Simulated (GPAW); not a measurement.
## GaN: what the settings do to the optical spectrum

How far do the settings move the optical read-outs of GaN? The cell comes from an older database entry, whose edges can differ from later determinations, mostly by under a per cent.

Main program and level: GPAW 26.7.0; DFT, LDA, plane-wave PAW (GPAW data sets), scalar-relativistic, RPA, optical limit.

Most raw output is cut from this account.

The database entry behind the starting cell differs from later determinations by our own check (about 0.3 % short, ideal inner coordinate), so it need not match the best structure at ambient conditions.

## Step 1: The starting structure

Symmetry: P6_3mc, No. 186, hexagonal system. Conventional cell: a = 3.180 Å, b = 3.180 Å, c = 5.166 Å, α = 90.00°, β = 90.00°, γ = 120.00°. Nearest to Ga lie 4 N at 1.94 to 1.95 Å. Nearest to N lie 4 Ga at 1.94 to 1.95 Å. Farther neighbours and most contacts between anions are not listed.

Coordinates:

```cif
data_structure
_symmetry_space_group_name_H-M 'P 1'
_symmetry_Int_Tables_number 1
_cell_length_a 3.1800
_cell_length_b 3.1800
_cell_length_c 5.1660
_cell_angle_alpha 90.000
_cell_angle_beta 90.000
_cell_angle_gamma 120.000
_cell_volume 45.24
loop_
_atom_site_label
_atom_site_type_symbol
_atom_site_fract_x
_atom_site_fract_y
_atom_site_fract_z
_atom_site_occupancy
Ga1 Ga 0.66667 0.33333 0.50000 1
Ga2 Ga 0.33333 0.66667 0.00000 1
N3 N 0.66667 0.33333 0.87500 1
N4 N 0.33333 0.66667 0.37500 1
```

## Step 2: Bands for the response

At the fixed density, many empty bands are solved on the mesh of the response, since the spectrum sums over them.

This step: DFT, LDA, plane-wave PAW (GPAW data sets), scalar-relativistic, bands at fixed density (GPAW 26.7.0).

nscf.py reads:

```python
from ase.dft.bandgap import bandgap
from gpaw import GPAW, FermiDirac

calc = GPAW('gs.gpw').fixed_density(kpts={'size': (12, 12, 6), 'gamma': True}, nbands=49, convergence={'bands': 43},
                                    occupations=FermiDirac(0.001), txt='nscf.txt')
print('gap (eV)', bandgap(calc, output=None)[0])
print('direct gap (eV)', bandgap(calc, direct=True, output=None)[0])
print('top band over the Fermi level (eV)', min(calc.get_eigenvalues(kpt=k)[42] for k in range(len(calc.get_ibz_k_points()))) - calc.get_fermi_level())
calc.write('full.gpw', mode='all')
```

The run is started by

```console
OMP_NUM_THREADS=1 python nscf.py
```

The job ended after 1.7 min (1 thread of Arm Neoverse V2, shared host; peak memory 0.26 GiB).

This step gave:

- gap on the k-mesh: 1.969 eV
- direct gap on the mesh: 1.969 eV

## Step 3: Dielectric function, RPA

Local fields let the induced charge screen the field inside the cell, which as a rule lowers ε, most along directions where the density is uneven.

This step: DFT, LDA, plane-wave PAW (GPAW data sets), scalar-relativistic, RPA, optical limit (GPAW 26.7.0).

df.py reads:

```python
from gpaw.response.df import DielectricFunction

df = DielectricFunction('full.gpw', frequencies={'type': 'nonlinear', 'domega0': 0.03, 'omega2': 8},
                        ecut=50,
                        eta=0.15,
                        nbands=43,
                        txt='df.txt')
for direction in ['x', 'z']:
    df.get_dielectric_function(xc='RPA', direction=direction, filename=f'df_{direction}.csv')
```

The run is started by

```console
OMP_NUM_THREADS=1 python df.py
```

The job ended after 13 s (1 thread; peak memory 0.23 GiB).

Numbers from this step:

```
electronic dielectric constant ε∞, mean over x, y and z (by symmetry where fewer were run) : 5.703
main peak of Im epsilon, first axis                                                        : 6.362 eV
```

The Im ε has structure finer than the step of the table below, so its rows give means over 0.5 eV, whole bins alone (the curve runs from 0 to 14.0 eV). Peaks (eV: height): E ∥ x 6.39: 7.85, 8.70: 6.24, 11.56: 5.27; E ∥ z 2.70: 2.24, 5.87: 11.0, 6.49: 9.07, 7.50: 9.00, 10.81: 6.57.

Values under the direct gap are tails of Lorentzian lines. The Im ε by photon energy; means over each step:

| photon energy (eV) | E ∥ x | E ∥ z |
| --- | --- | --- |
| 0.5 | 0.0249 | 0.0250 |
| 1.0 | 0.0602 | 0.0591 |
| 1.5 | 0.166 | 0.142 |
| 2.0 | 0.610 | 0.612 |
| 2.5 | 1.01 | 1.17 |
| 3.0 | 1.42 | 1.17 |
| 3.5 | 1.62 | 1.77 |
| 4.0 | 1.95 | 2.17 |
| 4.5 | 1.98 | 2.07 |
| 5.0 | 3.24 | 3.36 |
| 5.5 | 4.85 | 4.66 |
| 6.0 | 6.35 | 8.38 |
| 6.5 | 7.17 | 7.97 |
| 7.0 | 6.53 | 6.53 |
| 7.5 | 6.57 | 7.84 |
| 8.0 | 6.57 | 5.04 |
| 8.5 | 5.73 | 4.19 |
| 9.0 | 5.15 | 3.90 |
| 9.5 | 4.41 | 3.99 |
| 10.0 | 4.01 | 3.68 |
| 10.5 | 3.91 | 4.42 |
| 11.0 | 4.44 | 6.07 |
| 11.5 | 5.23 | 6.33 |
| 12.0 | 4.63 | 5.12 |
| 12.5 | 3.82 | 3.31 |
| 13.0 | 2.96 | 2.39 |
| 13.5 | 2.18 | 2.02 |

## Step 4: Scissors of 0.4 eV

A scissors shift moves all empty bands up rigidly, as a cheap stand-in for the quasiparticle correction.

df.py, as its differences from that of step 3:

```diff
@@ -6,2 +6,3 @@
                         nbands=43,
+                        eshift=0.4,
                         txt='df.txt')
```

The run is started by

```console
OMP_NUM_THREADS=1 python df.py
```

It took 13 s on 1 thread; peak memory 0.23 GiB.

Read-outs, printed or worked out from the files:

```
electronic dielectric constant ε∞, mean over x, y and z (by symmetry where fewer were run) : 5.429
main peak of Im epsilon, first axis                                                        : 6.762 eV
```

The runs together, line E ∥ x. Im ε, E ∥ x against photon energy; read off at these points:

| photon energy (eV) | base run | scissors of 0.4 eV |
| --- | --- | --- |
| 0.000 | 0 | 0 |
| 0.250 | 0.0118 | 0.00872 |
| 0.500 | 0.0245 | 0.0179 |
| 0.750 | 0.0394 | 0.0280 |
| 1.000 | 0.0586 | 0.0398 |
| 1.250 | 0.0877 | 0.0548 |
| 1.500 | 0.145 | 0.0760 |
| 1.750 | 0.339 | 0.112 |
| 2.000 | 0.822 | 0.197 |
| 2.250 | 0.465 | 0.567 |
| 2.500 | 0.943 | 0.616 |
| 2.750 | 1.50 | 0.536 |
| 3.000 | 1.09 | 1.44 |
| 3.250 | 2.15 | 1.18 |
| 3.500 | 1.51 | 1.51 |
| 3.750 | 1.48 | 1.92 |
| 4.000 | 2.14 | 1.35 |
| 4.250 | 2.00 | 1.74 |
| 4.500 | 1.84 | 2.11 |
| 4.750 | 2.39 | 1.99 |
| 5.000 | 3.56 | 1.93 |
| 5.250 | 3.52 | 3.04 |
| 5.500 | 4.66 | 3.27 |
| 5.750 | 6.47 | 3.86 |
| 5.816 | 6.60 | 4.05 |
| 6.000 | 5.90 | 5.62 |
| 6.250 | 7.27 | 6.56 |
| 6.387 | 7.85 | 5.93 |
| 6.500 | 7.42 | 6.02 |
| 6.750 | 6.30 | 7.85 |
| 7.000 | 6.44 | 6.74 |
| 7.250 | 6.67 | 6.35 |
| 7.500 | 6.45 | 6.77 |
| 7.750 | 6.85 | 6.48 |
| 7.788 | 6.89 | 6.44 |
| 8.000 | 6.78 | 6.62 |
| 8.250 | 5.57 | 6.89 |
| 8.500 | 5.71 | 6.50 |
| 8.704 | 6.24 | 5.30 |
| 8.750 | 6.12 | 5.24 |
| 9.000 | 5.26 | 6.05 |
| 9.250 | 4.05 | 5.83 |
| 9.500 | 4.66 | 4.67 |
| 9.750 | 4.38 | 4.19 |
| 10.000 | 4.02 | 4.53 |
| 10.250 | 3.73 | 4.27 |
| 10.500 | 3.84 | 3.80 |
| 10.750 | 4.25 | 3.82 |
| 11.000 | 4.27 | 3.93 |
| 11.250 | 5.07 | 4.30 |
| 11.500 | 5.25 | 4.50 |
| 11.556 | 5.27 | 4.72 |
| 11.750 | 5.15 | 5.23 |
| 12.000 | 4.69 | 5.27 |
| 12.250 | 4.09 | 4.98 |
| 12.500 | 3.80 | 4.34 |
| 12.750 | 3.65 | 4.07 |
| 13.000 | 2.91 | 3.61 |
| 13.250 | 2.34 | 3.51 |
| 13.500 | 2.17 | 2.60 |
| 13.750 | 2.16 | 2.22 |

ε∞ goes from 5.70 to 5.43 and the main peak goes from 6.36 to 6.76 eV, at about the same cost with the bands' step included (this step alone took 13 s, against 13 s).

The most distinct maxima of the Im ε, E ∥ x (base run) lie at 6.39, 8.70 and 11.56 eV, the highest at 6.39 eV. 

## Step 5: Scissors of 0.8 eV

df.py, as its differences from that of step 4:

```diff
@@ -6,3 +6,3 @@
                         nbands=43,
-                        eshift=0.4,
+                        eshift=0.8,
                         txt='df.txt')
```

The run is started by

```console
OMP_NUM_THREADS=1 python df.py
```

The job ended after 13 s (1 thread; peak memory 0.23 GiB).

Numbers from this step:

| Property | Result |
| --- | --- |
| electronic dielectric constant ε∞, mean over x, y and z (by symmetry where fewer were run) | 5.192 |
| main peak of Im epsilon, first axis | 7.162 eV |

The Im ε, E ∥ x has structure finer than the step of the table below, so its rows give means over 0.5 eV, whole bins alone (the curve runs from 0 to 14.0 eV). Peaks (eV: height): base run 6.39: 7.85, 8.70: 6.24, 11.56: 5.27; scissors of 0.8 eV 7.15: 7.87, 9.48: 6.26, 12.42: 5.28.

The runs together, line E ∥ x. The Im ε, E ∥ x by photon energy; means over each step:

| photon energy (eV) | base run | scissors of 0.8 eV |
| --- | --- | --- |
| 0.5 | 0.0249 | 0.0138 |
| 1.0 | 0.0602 | 0.0299 |
| 1.5 | 0.166 | 0.0523 |
| 2.0 | 0.610 | 0.0963 |
| 2.5 | 1.01 | 0.361 |
| 3.0 | 1.42 | 0.612 |
| 3.5 | 1.62 | 1.28 |
| 4.0 | 1.95 | 1.70 |
| 4.5 | 1.98 | 1.56 |
| 5.0 | 3.24 | 2.04 |
| 5.5 | 4.85 | 2.41 |
| 6.0 | 6.35 | 3.58 |
| 6.5 | 7.17 | 5.90 |
| 7.0 | 6.53 | 6.85 |
| 7.5 | 6.57 | 6.63 |
| 8.0 | 6.57 | 6.60 |
| 8.5 | 5.73 | 6.72 |
| 9.0 | 5.15 | 5.98 |
| 9.5 | 4.41 | 5.92 |
| 10.0 | 4.01 | 4.52 |
| 10.5 | 3.91 | 4.42 |
| 11.0 | 4.44 | 3.84 |
| 11.5 | 5.23 | 4.10 |
| 12.0 | 4.63 | 4.82 |
| 12.5 | 3.82 | 5.15 |
| 13.0 | 2.96 | 4.26 |
| 13.5 | 2.18 | 3.60 |

ε∞ goes from 5.70 to 5.19 and the main peak goes from 6.36 to 7.16 eV, at about the same cost with the bands' step included (this step alone took 13 s, against 13 s).

## Step 6: Scissors of 1.2 eV

df.py, as its differences from that of step 5:

```diff
@@ -6,3 +6,3 @@
                         nbands=43,
-                        eshift=0.8,
+                        eshift=1.2,
                         txt='df.txt')
```

The run is started by

```console
OMP_NUM_THREADS=1 python df.py
```

The job ended after 13 s (1 thread; peak memory 0.23 GiB).

Read-outs, printed or worked out from the files:

* electronic dielectric constant ε∞, mean over x, y and z (by symmetry where fewer were run): 4.985
* main peak of Im epsilon, first axis: 7.563 eV

The Im ε, E ∥ x has structure finer than the step of the table below, so its rows give means over 0.5 eV, whole bins alone (the curve runs from 0 to 14.0 eV). Peaks (eV: height): base run 6.39: 7.85, 8.70: 6.24, 11.56: 5.27; scissors of 1.2 eV 7.55: 7.86, 9.89: 6.26, 12.75: 5.29.

The runs together, line E ∥ x. The Im ε, E ∥ x by photon energy; means over each step:

| photon energy (eV) | base run | scissors of 1.2 eV |
| --- | --- | --- |
| 0.5 | 0.0249 | 0.0110 |
| 1.0 | 0.0602 | 0.0233 |
| 1.5 | 0.166 | 0.0389 |
| 2.0 | 0.610 | 0.0627 |
| 2.5 | 1.01 | 0.117 |
| 3.0 | 1.42 | 0.495 |
| 3.5 | 1.62 | 0.648 |
| 4.0 | 1.95 | 1.31 |
| 4.5 | 1.98 | 1.78 |
| 5.0 | 3.24 | 1.68 |
| 5.5 | 4.85 | 1.98 |
| 6.0 | 6.35 | 2.74 |
| 6.5 | 7.17 | 3.82 |
| 7.0 | 6.53 | 6.14 |
| 7.5 | 6.57 | 7.13 |
| 8.0 | 6.57 | 6.46 |
| 8.5 | 5.73 | 6.60 |
| 9.0 | 5.15 | 6.79 |
| 9.5 | 4.41 | 5.77 |
| 10.0 | 4.01 | 5.83 |
| 10.5 | 3.91 | 4.40 |
| 11.0 | 4.44 | 4.30 |
| 11.5 | 5.23 | 3.81 |
| 12.0 | 4.63 | 4.19 |
| 12.5 | 3.82 | 5.02 |
| 13.0 | 2.96 | 5.04 |
| 13.5 | 2.18 | 4.09 |

ε∞ goes from 5.70 to 4.98 and the main peak goes from 6.36 to 7.56 eV, at about the same cost with the bands' step included (this step alone took 13 s, against 13 s).

## Step 7: Scissors of 1.6 eV

df.py, as its differences from that of step 6:

```diff
@@ -6,3 +6,3 @@
                         nbands=43,
-                        eshift=1.2,
+                        eshift=1.6,
                         txt='df.txt')
```

The run is started by

```console
OMP_NUM_THREADS=1 python df.py
```

It took 13 s on 1 thread; peak memory 0.23 GiB.

Read-outs, printed or worked out from the files:

```
electronic dielectric constant ε∞, mean over x, y and z (by symmetry where fewer were run) : 4.799
main peak of Im epsilon, first axis                                                        : 7.964 eV
```

The Im ε, E ∥ x has structure finer than the step of the table below, so its rows give means over 0.5 eV, whole bins alone (the curve runs from 0 to 14.0 eV). Peaks (eV: height): base run 6.39: 7.85, 8.70: 6.24, 11.56: 5.27; scissors of 1.6 eV 7.97: 7.88, 10.31: 6.25, 13.17: 5.29.

The runs together, line E ∥ x. Table of Im ε, E ∥ x by photon energy; means over each step:

| photon energy (eV) | base run | scissors of 1.6 eV |
| --- | --- | --- |
| 0.5 | 0.0249 | 0.00900 |
| 1.0 | 0.0602 | 0.0188 |
| 1.5 | 0.166 | 0.0306 |
| 2.0 | 0.610 | 0.0465 |
| 2.5 | 1.01 | 0.0727 |
| 3.0 | 1.42 | 0.144 |
| 3.5 | 1.62 | 0.581 |
| 4.0 | 1.95 | 0.808 |
| 4.5 | 1.98 | 1.33 |
| 5.0 | 3.24 | 1.75 |
| 5.5 | 4.85 | 1.83 |
| 6.0 | 6.35 | 1.95 |
| 6.5 | 7.17 | 3.01 |
| 7.0 | 6.53 | 4.28 |
| 7.5 | 6.57 | 6.24 |
| 8.0 | 6.57 | 7.27 |
| 8.5 | 5.73 | 6.46 |
| 9.0 | 5.15 | 6.58 |
| 9.5 | 4.41 | 6.76 |
| 10.0 | 4.01 | 5.68 |
| 10.5 | 3.91 | 5.56 |
| 11.0 | 4.44 | 4.38 |
| 11.5 | 5.23 | 4.16 |
| 12.0 | 4.63 | 3.84 |
| 12.5 | 3.82 | 4.31 |
| 13.0 | 2.96 | 5.18 |
| 13.5 | 2.18 | 4.87 |

ε∞ goes from 5.70 to 4.80 and the main peak goes from 6.36 to 7.96 eV, at about the same cost with the bands' step included (this step alone took 13 s, against 13 s).

## Step 8: Scissors of 2 eV

The gap is opened by hand; the transitions move up and the static response falls.

df.py, as its differences from that of step 7:

```diff
@@ -6,3 +6,3 @@
                         nbands=43,
-                        eshift=1.6,
+                        eshift=2.0,
                         txt='df.txt')
```

The run is started by

```console
OMP_NUM_THREADS=1 python df.py
```

Run time: 13 s. Hardware: 1 thread; peak memory 0.23 GiB.

Numbers from this step:

```
electronic dielectric constant ε∞, mean over x, y and z (by symmetry where fewer were run) : 4.633
main peak of Im epsilon, first axis                                                        : 8.364 eV
```

The Im ε, E ∥ x has structure finer than the step of the table below, so its rows give means over 0.5 eV, whole bins alone (the curve runs from 0 to 14.0 eV). Peaks (eV: height): base run 6.39: 7.85, 8.70: 6.24, 11.56: 5.27; scissors of 2 eV 8.39: 7.84, 10.66: 6.26, 13.60: 5.29.

The runs together, line E ∥ x. Table of Im ε, E ∥ x by photon energy; means over each step:

| photon energy (eV) | base run | scissors of 2 eV |
| --- | --- | --- |
| 0.5 | 0.0249 | 0.00751 |
| 1.0 | 0.0602 | 0.0156 |
| 1.5 | 0.166 | 0.0249 |
| 2.0 | 0.610 | 0.0366 |
| 2.5 | 1.01 | 0.0534 |
| 3.0 | 1.42 | 0.0832 |
| 3.5 | 1.62 | 0.185 |
| 4.0 | 1.95 | 0.625 |
| 4.5 | 1.98 | 1.02 |
| 5.0 | 3.24 | 1.43 |
| 5.5 | 4.85 | 1.63 |
| 6.0 | 6.35 | 1.96 |
| 6.5 | 7.17 | 1.99 |
| 7.0 | 6.53 | 3.25 |
| 7.5 | 6.57 | 4.86 |
| 8.0 | 6.57 | 6.36 |
| 8.5 | 5.73 | 7.17 |
| 9.0 | 5.15 | 6.54 |
| 9.5 | 4.41 | 6.59 |
| 10.0 | 4.01 | 6.58 |
| 10.5 | 3.91 | 5.74 |
| 11.0 | 4.44 | 5.16 |
| 11.5 | 5.23 | 4.42 |
| 12.0 | 4.63 | 4.03 |
| 12.5 | 3.82 | 3.92 |
| 13.0 | 2.96 | 4.46 |
| 13.5 | 2.18 | 5.25 |

ε∞ goes from 5.70 to 4.63 and the main peak goes from 6.36 to 8.36 eV, at about the same cost with the bands' step included (this step alone took 13 s, against 13 s).

## Step 9: The ladder

Times include the step that made the bands; memory is that of the last step alone.

Times are for 1 thread of Arm Neoverse V2, shared host. The runs compared:

| no. | run | electronic dielectric constant ε∞, mean over x, y and z (by symmetry where fewer were run) | main peak of Im epsilon, first axis (eV) | time | memory (GiB) |
| --- | --- | --- | --- | --- | --- |
| 1 | dielectric function, RPA | 5.703 | 6.362 | 1.9 min | 0.23 |
| 2 | scissors of 0.4 eV | 5.429 | 6.762 | 1.9 min | 0.23 |
| 3 | scissors of 0.8 eV | 5.192 | 7.162 | 1.9 min | 0.23 |
| 4 | scissors of 1.2 eV | 4.985 | 7.563 | 1.9 min | 0.23 |
| 5 | scissors of 1.6 eV | 4.799 | 7.964 | 1.9 min | 0.23 |
| 6 | scissors of 2 eV | 4.633 | 8.364 | 1.9 min | 0.23 |

## Step 10: What came out

| Property | Result |
| --- | --- |
| electronic dielectric constant ε∞, mean over x, y and z (by symmetry where fewer were run) (RPA) | 5.70 |
| main peak of Im epsilon, first axis | 6.36 eV |

**Reading.** ε∞ moves most in “scissors of 2 eV” (-19 %), “scissors of 1.6 eV” (-16 %) and “scissors of 1.2 eV” (-13 %). On the mesh the gap is 1.97 eV and the least direct gap 1.97 eV. Across the runs of step 9 the electronic dielectric constant ε∞, mean over x, y and z (by symmetry where fewer were run) runs from 4.63 (scissors of 2 eV) to 5.70 (dielectric function, RPA). Excitons and phonon-assisted transitions are missing; LDA gaps are as a rule too small, which pulls the onset down and ε∞ up. The sum runs over mesh points, so small or evenly spaced maxima can still be ripples of the mesh.

[Machine, clock and banner lines and Python warnings are left out of the logs.]

[Logs are printed without paths, hosts, clocks, repeated set-up lines and the standing remarks that a program may print on its own settings, such as how far it seeks lower states.]

[Hosts, paths, dates, database ids (printed as entryN), source tags and the programs' standing remarks are cut or masked in the printed files.]
